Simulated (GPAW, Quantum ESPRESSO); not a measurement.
# O K-edge XANES of LiMnO2 (C2/m), part 2 of 2

What does one-electron theory with a core hole give for the O K edge of LiMnO2 (C2/m)?

GPAW 26.7.0; X-ray absorption from dipole matrix elements to empty bands, plane-wave PAW LDA.

So far. Step 2 (Ground state of the crystal): The mesh shows no gap, so the system is treated as a metal and the core electron is put at the Fermi level (neutral cell).

**4. Spectrum with XCH, O atom 2**

The holes are 5.6 Å apart. In GPAW the data set carries the hole's charge, so charge=0 means a charged cell and charge=-1 a neutral one. The excited electron is kept in the cell, where it fills the lowest empty states and screens the hole. After the field has converged, empty bands are computed with the density fixed and the dipole matrix elements are summed.

The absorber has 2 Mn at 1.92 Å, 2 Li at 2.09 Å, 1 Li at 2.26 Å and 1 Mn at 2.33 Å (distorted octahedral, site symmetry m).

Contents of xas.py:

```python
import numpy as np
from ase import Atoms
from ase.parallel import parprint, paropen
from gpaw import GPAW, PW, FermiDirac, Mixer, MixerDif, setup_paths
from gpaw.test import gen
setup_paths.insert(0, '.')
gen('O', name='fch1s', xcname='LDA', corehole=(1, 0, 1), write_xml=True)
from gpaw.mpi import world
world.barrier()

atoms = Atoms('Mn4O8Li4',
    cell=[[0, 5.61974898, 0],
     [3.0730527, 0, 4.80625565],
     [2.3676886, 2.80987449, -4.80625565]],
    scaled_positions=[[0, 0, 0],
     [0, 0.5, 0.5],
     [0.5, 0, 0],
     [0.5, 0.5, 0.5],
     [0.24630354, 0.27362754, 0.50739292],
     [0.24630354, 0.77362754, 0.00739292],
     [0.74630354, 0.27362754, 0.50739292],
     [0.74630354, 0.77362754, 0.00739292],
     [0.75369646, 0.72637246, 0.49260708],
     [0.75369646, 0.22637246, 0.99260708],
     [0.25369646, 0.72637246, 0.49260708],
     [0.25369646, 0.22637246, 0.99260708],
     [0, 0.5, 0],
     [0, 0, 0.5],
     [0.5, 0.5, 0],
     [0.5, 0, 0.5]],
    magmoms=[4.0, 4.0, 4.0, 4.0, 0.0, 0.0, 0.0, 0.0, 0.0, 0.0, 0.0, 0.0, 0.0, 0.0, 0.0, 0.0],
    pbc=True)
atoms.calc = calc = GPAW(legacy_gpaw=True, mode=PW(500, force_complex_dtype=True), xc='LDA', setups={4: 'fch1s'},
    kpts={'size': (4, 4, 4), 'gamma': True}, occupations=FermiDirac(0.1),
    charge=-1, mixer=MixerDif(0.05, 8, 50), maxiter=150,
    convergence={'density': 0.0001, 'eigenstates': 1e-6}, txt='scf.txt')
energy = atoms.get_potential_energy() + calc.get_reference_energy()
ef = calc.get_fermi_level()
out = dict(energy=energy, fermi=ef, forces=atoms.get_forces().tolist(), magmoms=atoms.get_magnetic_moments().tolist())
parprint(f'all-electron energy {energy:.4f} eV, Fermi level {ef:.4f} eV')
ev = np.array([[calc.get_eigenvalues(k, s) for k in range(len(calc.get_ibz_k_points()))] for s in range(calc.get_number_of_spins())])
out['homo'], out['lumo'], out['counts'] = ev[ev < ef].max(), ev[ev > ef].min(), sorted(set((ev < ef).sum((0, 2)).tolist()))
out['filled'] = (ev[:, 0] < ef).sum(1).tolist()

from ase.units import Ha
from gpaw.xas import dipole_matrix_elements
nb = int(calc.get_number_of_electrons() / 2) + 110
top, nb = nb, nb + 8 + nb // 12
nscf = calc.fixed_density(kpts={'size': (5, 4, 5), 'gamma': True}, nbands=nb,
    convergence={'bands': top, 'eigenstates': 5e-3}, maxiter=60, txt='nscf.txt')
cell = atoms.cell.array
ops = [cell.T @ U.T @ np.linalg.inv(cell.T) for U in nscf.wfs.kd.symmetry.op_scc]
E = np.arange(-6, 34, 0.1)
fwhm = np.interp(E, [4, 25], [0.9, 3.5])
Y, X, zero, highest = 0, 0, 1e9, 1e9
for spin in range(nscf.get_number_of_spins()):
    wfs = nscf.wfs
    mine = wfs.bd.get_slice()  # this rank's bands
    A = dipole_matrix_elements(wfs.setups[4])
    eps = np.zeros((wfs.kd.nibzkpts, nb))
    d = np.zeros((3, A.shape[1], wfs.kd.nibzkpts, nb), complex)
    for kpt in wfs.kpt_u:
        if kpt.s == spin and 4 in kpt.P_ani:
            eps[kpt.k, mine] = kpt.eps_n * Ha
            d[:, :, kpt.k, mine] = (kpt.weight * wfs.nspins / 2) ** 0.5 * np.inner(A, kpt.P_ani[4])
    world.sum(eps)
    world.sum(d)
    T = np.einsum('amkn,bmkn->abkn', d, d.conj()).real
    T = sum(np.einsum('ai,ijkn,bj->abkn', R, T, R) for R in ops) / len(ops)
    empty = eps > ef
    zero, highest = min(zero, eps[empty].min()), min(highest, eps[:, top - 1].min())
    lines = [(eps, T, empty)] if spin == 0 else lines + [(eps, T, empty)]
for eps, T, empty in lines:
    f = np.einsum('aakn->akn', T).reshape(3, -1)
    x = eps.ravel() - zero
    w = np.interp(x, E, fwhm) / 2.35482
    g = np.exp(-0.5 * ((E[:, None] - x) / w) ** 2) / (w * (2 * np.pi) ** 0.5)
    Y = Y + (f * empty.ravel()) @ g.T
    X = X + (f * ~empty.ravel()) @ g.T
out.update(E=E.round(2).tolist(), xas=Y.tolist(), xes=X.tolist(), zero=zero, valid=highest - zero, nk=len(eps), nb=nb)
for i in range(0, len(E), 10):
    parprint(f'{E[i]:7.2f}', *(f'{v:10.3e}' for v in Y[:, i]))
import json
with paropen('out.json', 'w') as f:
    json.dump(out, f)
```

The run is started by

```sh
$ OMP_NUM_THREADS=1 mpirun -n 4 gpaw python xas.py
```

Numbers of over 12 decimals in the logs are rounded to 6 here.

What it wrote:

```text
Input parameters:
  charge: -1
  convergence: {density: 0.0001,
                eigenstates: 1e-06}
  kpts: {gamma: True,
         size: (4, 4, 4)}
  maxiter: 150
  mixer: {backend: pulay,
          beta: 0.05,
          method: difference,
          nmaxold: 8,
          weight: 50}
  mode: {ecut: 500.0,
         force_complex_dtype: True,
         name: pw}
  occupations: {fixmagmom: False,
                name: fermi-dirac,
                width: 0.1}
  setups: {4: fch1s}

Initialize ...

[... PAW data sets ...]

Reference energy: -142292.920900  # eV

Spin-polarized calculation.
Initial magnetic moment: 16.000000

[... convergence settings ...]
Symmetries present (total): 2
  [... symmetry matrices ...]

64 k-points: 4 x 4 x 4 Monkhorst-Pack grid + [1/8,1/8,1/8]
24 k-points in the irreducible part of the Brillouin zone
       k-points in crystal coordinates                weights
   0:     0.00000000    0.00000000    0.00000000          1/64
   1:     0.00000000    0.00000000    0.25000000          2/64
   2:     0.00000000    0.00000000    0.50000000          1/64
   3:     0.00000000    0.25000000   -0.25000000          2/64
   4:     0.00000000    0.25000000    0.00000000          2/64
   5:     0.00000000    0.25000000    0.25000000          2/64
   6:     0.00000000    0.25000000    0.50000000          2/64
   7:     0.00000000    0.50000000    0.00000000          1/64
   8:     0.00000000    0.50000000    0.25000000          2/64
   9:     0.00000000    0.50000000    0.50000000          1/64
          ...
  23:     0.50000000    0.50000000    0.50000000          2/64

Wave functions: Plane wave expansion
  Cutoff energy: 500.000 eV
  Number of coefficients (min, max): 3708, 3750
  Pulay-stress correction: 0.000000 eV/Ang^3 (de/decut=0.000000)
  Using FFTW library
  Wavefunction extrapolation:
    Improved wavefunction reuse through dual PAW basis

Occupation numbers: Fermi-Dirac:
  width: 0.1000  # eV

Eigensolver
   Davidson(niter=2)

Densities:
  Coarse grid: 32*30*32 grid
  Fine grid: 64*60*64 grid
  Total Charge: 0.000000

Density mixing:
  Method: difference
  Backend: pulay
  Linear mixing parameter: 0.05
  old densities: 8
  Width of damping distribution: 1.1
  Damping of long wavelength oscillations: 50

[... Hamiltonian set-up ...]
Number of atoms: 16
Number of atomic orbitals: 100
Number of bands in calculation: 82
Number of valence electrons: 113
Bands to converge: occupied

... initialized

Initializing position-dependent things.

Density initialized from atomic densities
Creating initial wave functions:
  82 bands from LCAO basis set

                O
              O
             Li    O

           Li   MO
         Mn     O
              OMn
       Mn    Li    O

           Li    O

Atomic positions and initial magnetic moments

Positions:
   0 Mn     0.000000    0.000000    0.000000    ( 0.0000,  0.0000,  4.0000)
   1 Mn     2.720371    1.404937    0.000000    ( 0.0000,  0.0000,  4.0000)
   2 Mn     0.000000    2.809874    0.000000    ( 0.0000,  0.0000,  4.0000)
   3 Mn     2.720371    4.214812    0.000000    ( 0.0000,  0.0000,  4.0000)
   4 O      2.042220    2.809874   -1.123536    ( 0.0000,  0.0000,  0.0000)
   5 O      2.394902    1.404937    3.682719    ( 0.0000,  0.0000,  0.0000)
   6 O      2.042220    5.619749   -1.123536    ( 0.0000,  0.0000,  0.0000)
[...]
13 Li     1.183844    1.404937   -2.403128    ( 0.0000,  0.0000,  0.0000)
  14 Li     1.536526    2.809874    2.403128    ( 0.0000,  0.0000,  0.0000)
  15 Li     1.183844    4.214812   -2.403128    ( 0.0000,  0.0000,  0.0000)

Unit cell:
           periodic     x           y           z      points  spacing
  1. axis:    yes    0.000000    5.619749    0.000000    32     0.1497
  2. axis:    yes    3.073053    0.000000    4.806256    30     0.1627
[...]
11 O  ( 0.000000,  0.000000,  0.094040)
  12 Li ( 0.000000,  0.000000,  0.001388)
  13 Li ( 0.000000,  0.000000,  0.005130)
  14 Li ( 0.000000,  0.000000,  0.002197)
  15 Li ( 0.000000,  0.000000,  0.005130)

Energy contributions relative to reference atoms: (reference = -142292.920900)

Kinetic:       +113.751560
Potential:     -112.253571
External:        +0.000000
XC:            -150.854785
Entropy (-ST):   -0.156425
Local:           +0.329002
SIC:             +0.000000
--------------------------
Free energy:   -149.184219
Extrapolated:  -149.106007

Spin contamination: 1.424841 electrons
Showing only first 2 kpts
                      Up                     Down
 Kpt  Band  Eigenvalues  Occupancy  Eigenvalues  Occupancy
  0    54      4.40897    1.00000      7.70121    0.00001
  0    55      4.42351    1.00000      7.73237    0.00001
  0    56      4.69634    1.00000      7.79088    0.00001
  0    57      4.83435    1.00000      7.79655    0.00001

  1    54      4.42529    1.00000      7.62666    0.00003
  1    55      4.49110    1.00000      7.69259    0.00002
  1    56      4.76742    1.00000      7.70650    0.00001
  1    57      4.92204    1.00000      7.83696    0.00000

Fermi level: 6.58471

No gap
No difference between direct/indirect transitions

Forces in eV/Ang:
  0 Mn    0.00292    0.00000   -0.07231
  1 Mn    0.90541   -1.84660    1.53122
  2 Mn   -1.30358    0.00000    0.65366
  3 Mn    0.90541    1.84660    1.53122
  4 O    -0.34142    0.00000   -1.91706
  5 O     0.20384    0.01204    0.09344
  6 O     0.16909    0.00000    0.02361
[...]
13 Li   -0.25587   -0.43143   -0.35255
 14 Li    0.01527    0.00000   -0.00569
 15 Li   -0.25587    0.43143   -0.35255
Scalar-relativistic atomic LDA calculation for O (Oxygen, Z=8)
Core hole in 1s state (1s occupation: 1.0)
300 radial gridpoints.
|------------------------------------------------|
|------------------------------------------------|
[... the atom generator's iteration count ...]

Energy contributions:
-------------------------
Kinetic:      +54.046737
XC:            -5.876031
Potential:   -102.458324
-------------------------
Total:        -54.287618

state      eigenvalue         ekin         rmax
-----------------------------------------------
1s^1.0 :   -21.731873    30.611423        0.127
2s^2.0 :    -1.594915     4.066245        0.801
2p^4.0 :    -1.067100     3.825706        0.682
-----------------------------------------------
(units: Bohr and Hartree)

Generating PAW setup
Kinetic energy of the core from tauc = 30.636371
Cutoffs:
rc(s)=1.300
rc(p)=1.130
rc(d)=1.170
rc(vbar)=1.300
rc(comp)=1.260
rc(nct)=1.300

Kinetic energy of the core states: 30.611423
Charge: 1.0
Core electrons: 1.0
Valence electrons: 6.0
Pseudo-core charge: 0.000198
Shape function alpha=6.299
Pseudo-electron charge 5.280306
state    eigenvalue         norm
--------------------------------
2s(2) :    -1.594915     1.065643
*s    :    -0.594915
2p(4) :    -1.067100     0.787205
*p    :    -0.067100
*d    :     0.000000
--------------------------------

Diagonalizing with gridspacing h=0.050

state   all-electron     PAW
-------------------------------
2s:      -1.594915    -1.596334
2p:      -1.067100    -1.073375
*d:                   -0.060686
*f:                   -0.013559
-------------------------------
<dir> UserWarning: Initial realspace grid (30,30,32) inconsistent with symmetries.
  warnings.warn(
<dir> UserWarning: Using symmetrized grid: (32,30,32).

  warnings.warn('Using symmetrized grid: ({},{},{}).\n'.format(*N_c))
<dir> UserWarning: Initial realspace grid (30,30,32) inconsistent with symmetries.
  warnings.warn(
<dir> UserWarning: Using symmetrized grid: (32,30,32).

  warnings.warn('Using symmetrized grid: ({},{},{}).\n'.format(*N_c))
<dir> UserWarning: Initial realspace grid (30,30,32) inconsistent with symmetries.
  warnings.warn(
<dir> UserWarning: Using symmetrized grid: (32,30,32).

  warnings.warn('Using symmetrized grid: ({},{},{}).\n'.format(*N_c))
<dir> UserWarning: Initial realspace grid (30,30,32) inconsistent with symmetries.
  warnings.warn(
<dir> UserWarning: Using symmetrized grid: (32,30,32).

  warnings.warn('Using symmetrized grid: ({},{},{}).\n'.format(*N_c))
all-electron energy -142442.0269 eV, Fermi level 6.5847 eV
  -6.00  1.865e-59  9.156e-60  1.957e-59
  -5.00  4.883e-43  2.279e-43  4.965e-43
  -4.00  1.416e-29  6.201e-30  1.381e-29
  -3.00  4.652e-19  1.878e-19  4.279e-19
  -2.00  1.818e-11  6.629e-12  1.544e-11
  -1.00  9.687e-07  3.449e-07  7.715e-07
  -0.00  1.167e-04  8.194e-05  1.051e-04
[...]
31.00  1.294e-04  1.791e-04  1.094e-04
  32.00  1.121e-04  1.546e-04  8.977e-05
  33.00  9.519e-05  1.231e-04  8.339e-05
[key lines of the parts left out:]
Converged after 21 iterations.
Dipole moment: (-0.168218, -0.346367, -0.355027) |e|*Ang
```

The O K spectrum, O atom 2, excited-electron core hole (neutral cell) (energy from the lowest empty level; intensity scaled to a mean of 1 over the first 20 eV; polarised curves are means over the symmetry-equivalent atoms):

| E (eV) | isotropic | ε ∥ x | ε ∥ y | ε ∥ z |
| --- | --- | --- | --- | --- |
| -2.0 | 0.00 | 0.00 | 0.00 | 0.00 |
| -1.4 | 0.00 | 0.00 | 0.00 | 0.00 |
| -0.8 | 0.02 | 0.03 | 0.01 | 0.03 |
| -0.2 | 0.45 | 0.56 | 0.31 | 0.48 |
| 0.4 | 1.65 | 1.65 | 1.74 | 1.56 |
| 1.0 | 1.46 | 1.48 | 1.74 | 1.17 |
| 1.6 | 0.50 | 0.58 | 0.50 | 0.43 |
| 2.2 | 0.76 | 0.49 | 1.16 | 0.64 |
| 2.8 | 0.61 | 0.32 | 1.00 | 0.50 |
| 3.4 | 0.09 | 0.06 | 0.12 | 0.10 |
| 4.0 | 0.12 | 0.13 | 0.11 | 0.12 |
| 4.6 | 0.32 | 0.36 | 0.29 | 0.30 |
| 5.2 | 0.73 | 0.85 | 0.64 | 0.71 |
| 5.8 | 1.31 | 1.51 | 1.07 | 1.35 |
| 6.4 | 1.75 | 2.08 | 1.32 | 1.83 |
| 7.0 | 1.84 | 2.25 | 1.42 | 1.85 |
| 7.6 | 1.87 | 2.31 | 1.57 | 1.74 |
| 8.2 | 2.04 | 2.44 | 1.83 | 1.86 |
| 8.8 | 2.21 | 2.13 | 2.36 | 2.15 |
| 9.4 | 2.33 | 1.66 | 2.96 | 2.35 |
| 10.0 | 2.21 | 1.40 | 3.03 | 2.19 |
| 10.6 | 1.83 | 1.27 | 2.51 | 1.73 |
| 11.2 | 1.42 | 1.12 | 1.84 | 1.29 |
| 11.8 | 1.08 | 0.92 | 1.28 | 1.05 |
| 12.4 | 0.85 | 0.71 | 0.90 | 0.94 |
| 13.0 | 0.69 | 0.53 | 0.64 | 0.90 |
| 13.6 | 0.61 | 0.43 | 0.49 | 0.90 |
| 14.2 | 0.58 | 0.41 | 0.45 | 0.88 |
| 14.8 | 0.55 | 0.42 | 0.45 | 0.77 |
| 15.4 | 0.49 | 0.42 | 0.46 | 0.61 |
| 16.0 | 0.46 | 0.40 | 0.49 | 0.48 |
| 16.6 | 0.46 | 0.39 | 0.57 | 0.42 |
| 17.2 | 0.48 | 0.37 | 0.66 | 0.41 |
| 17.8 | 0.50 | 0.36 | 0.71 | 0.42 |
| 18.4 | 0.48 | 0.33 | 0.68 | 0.42 |
| 19.0 | 0.44 | 0.32 | 0.60 | 0.40 |
| 19.6 | 0.40 | 0.31 | 0.51 | 0.38 |
| 20.2 | 0.38 | 0.33 | 0.45 | 0.36 |
| 20.8 | 0.39 | 0.38 | 0.43 | 0.37 |
| 21.4 | 0.43 | 0.46 | 0.44 | 0.40 |
| 22.0 | 0.48 | 0.56 | 0.45 | 0.45 |
| 22.6 | 0.54 | 0.66 | 0.46 | 0.50 |
| 23.2 | 0.59 | 0.75 | 0.47 | 0.56 |
| 23.8 | 0.63 | 0.83 | 0.46 | 0.60 |
| 24.4 | 0.67 | 0.91 | 0.45 | 0.64 |
| 25.0 | 0.72 | 1.01 | 0.45 | 0.71 |
| 25.6 | 0.81 | 1.15 | 0.47 | 0.81 |
| 26.2 | 0.92 | 1.30 | 0.52 | 0.95 |
| 26.8 | 1.06 | 1.44 | 0.61 | 1.13 |
| 27.4 | 1.19 | 1.53 | 0.74 | 1.29 |
| 28.0 | 1.28 | 1.54 | 0.91 | 1.40 |
| 28.6 | 1.33 | 1.47 | 1.11 | 1.41 |
| 29.2 | 1.33 | 1.36 | 1.29 | 1.33 |
| 29.8 | 1.29 | 1.25 | 1.42 | 1.19 |
| 30.4 | 1.22 | 1.14 | 1.48 | 1.03 |
| 31.0 | 1.13 | 1.05 | 1.45 | 0.88 |
| 31.6 | 1.03 | 0.96 | 1.35 | 0.78 |

Main maxima below 24 eV (height): 0.6 eV (1.85), 2.4 eV (0.85) and 9.5 eV (2.33). A K edge sees empty p states; the first features are O p mixed into the empty d states of the Mn neighbours, and the broad ones above probably into the cations' higher empty bands.

The total-energy difference is 525.39 eV. The functional leaves an error in such absolute values: in the free atom LDA prices this hole 4.1 eV below PBE (computed apart), and PBE is itself good to a few eV.

**5. Runs not followed above**

These runs aren't followed: redraws of a spectrum that repeat one shown, runs with a planted fault or a state judged unsound, or a program's part that gave no sound spectrum.

| program | step | status | elapsed |
| --- | --- | --- | --- |
| Quantum ESPRESSO | ground state | converged | 2.3 min |
| Quantum ESPRESSO | no core hole | converged | 4.5 min |
| Quantum ESPRESSO | no core hole, redrawn | converged | 45 s |
| Quantum ESPRESSO | supercell ground state | timeout | 7.2 min |
| Quantum ESPRESSO | core-hole potential | converged | 0.86 s |
| Quantum ESPRESSO | supercell with XCH | timeout | 8.6 min |
| Quantum ESPRESSO | supercell with XCH | timeout | 5.2 min |

**6. What came out**

| Property | Result |
| --- | --- |
| absorber and edge | O K, atom 2 of the ground-state input (counted from 1) |
| surroundings | 2 Mn at 1.92 Å, 2 Li at 2.09 Å, 1 Li at 2.26 Å and 1 Mn at 2.33 Å (distorted octahedral, site symmetry m) |
| highest intensity below 16 eV | 9.5 eV above the zero, height 2.33 |
| photon energy of the zero (spin-polarised hole, raw) | 525.4 eV (LDA puts this hole about 4 eV below PBE, itself good to a few eV) |

The O K edge of atom 2, with 2 Mn at 1.92 Å, 2 Li at 2.09 Å, 1 Li at 2.26 Å and 1 Mn at 2.33 Å (distorted octahedral, site symmetry m), has its highest intensity of the first 16 eV at 9.5 eV above the zero, near 535 eV in photon energy (LDA puts this hole about 4 eV below PBE, itself good to a few eV), 2.3 times the mean level of the first 20 eV (Gaussian full width 0.9 eV up to 4 eV, rising linearly to 3.5 eV at 25 eV). At the O K edge of atom 2 polarisation matters most near 9.9 eV, where the curves differ by 1.6 on this scale. The same cell was also set up in Quantum ESPRESSO; that part failed, was judged unsound or used a data set known to give false states; its runs are listed without their results. 1 further run of this session is left out of this account as redundant. The hole lies in one spin channel, while the script sums the empty states of both and takes the lower zero; where the two channels are split, this blurs and shifts the curve. The unit cell's mesh shows no gap over 0.35 eV. That is right for a metallic compound; for a small-gap or correlated insulator it would be the fault of the functional or of the assumed magnetic order, and the hole would be screened too well. The spins start ferromagnetically in a simple order, which needn't be the measured one; gap and edge can depend on it. The holes are only 5.6 Å apart, so the shape is probably not converged with cell size; no larger cell was run here. The mesh is coarse (0.32 Å⁻¹ between points), so small maxima may be mesh ripples. The structure is a computed Materials Project entry and may be a hypothetical form.

[Banner, clock and machine lines of the logs are left out without a mark of their own.]

[Logs are printed without paths, hosts, clocks, repeated set-up lines and the standing remarks that a program may print on its own settings, such as how far it seeks lower states.]

[Hosts, paths, dates, database ids (printed as entryN), source tags and the programs' standing remarks are cut or masked in the printed files.]

[Lists of maxima count a maximum above −3 eV only where it reaches 4 % of the highest in the window and stands out from its surroundings by 2 % of it (1.5 % where it reaches 55 %); shoulders and weaker maxima are passed over, and of the rest the first, up to two pre-edge ones and the few strongest are named.]

[This study's Quantum ESPRESSO runs used version 7.5.]
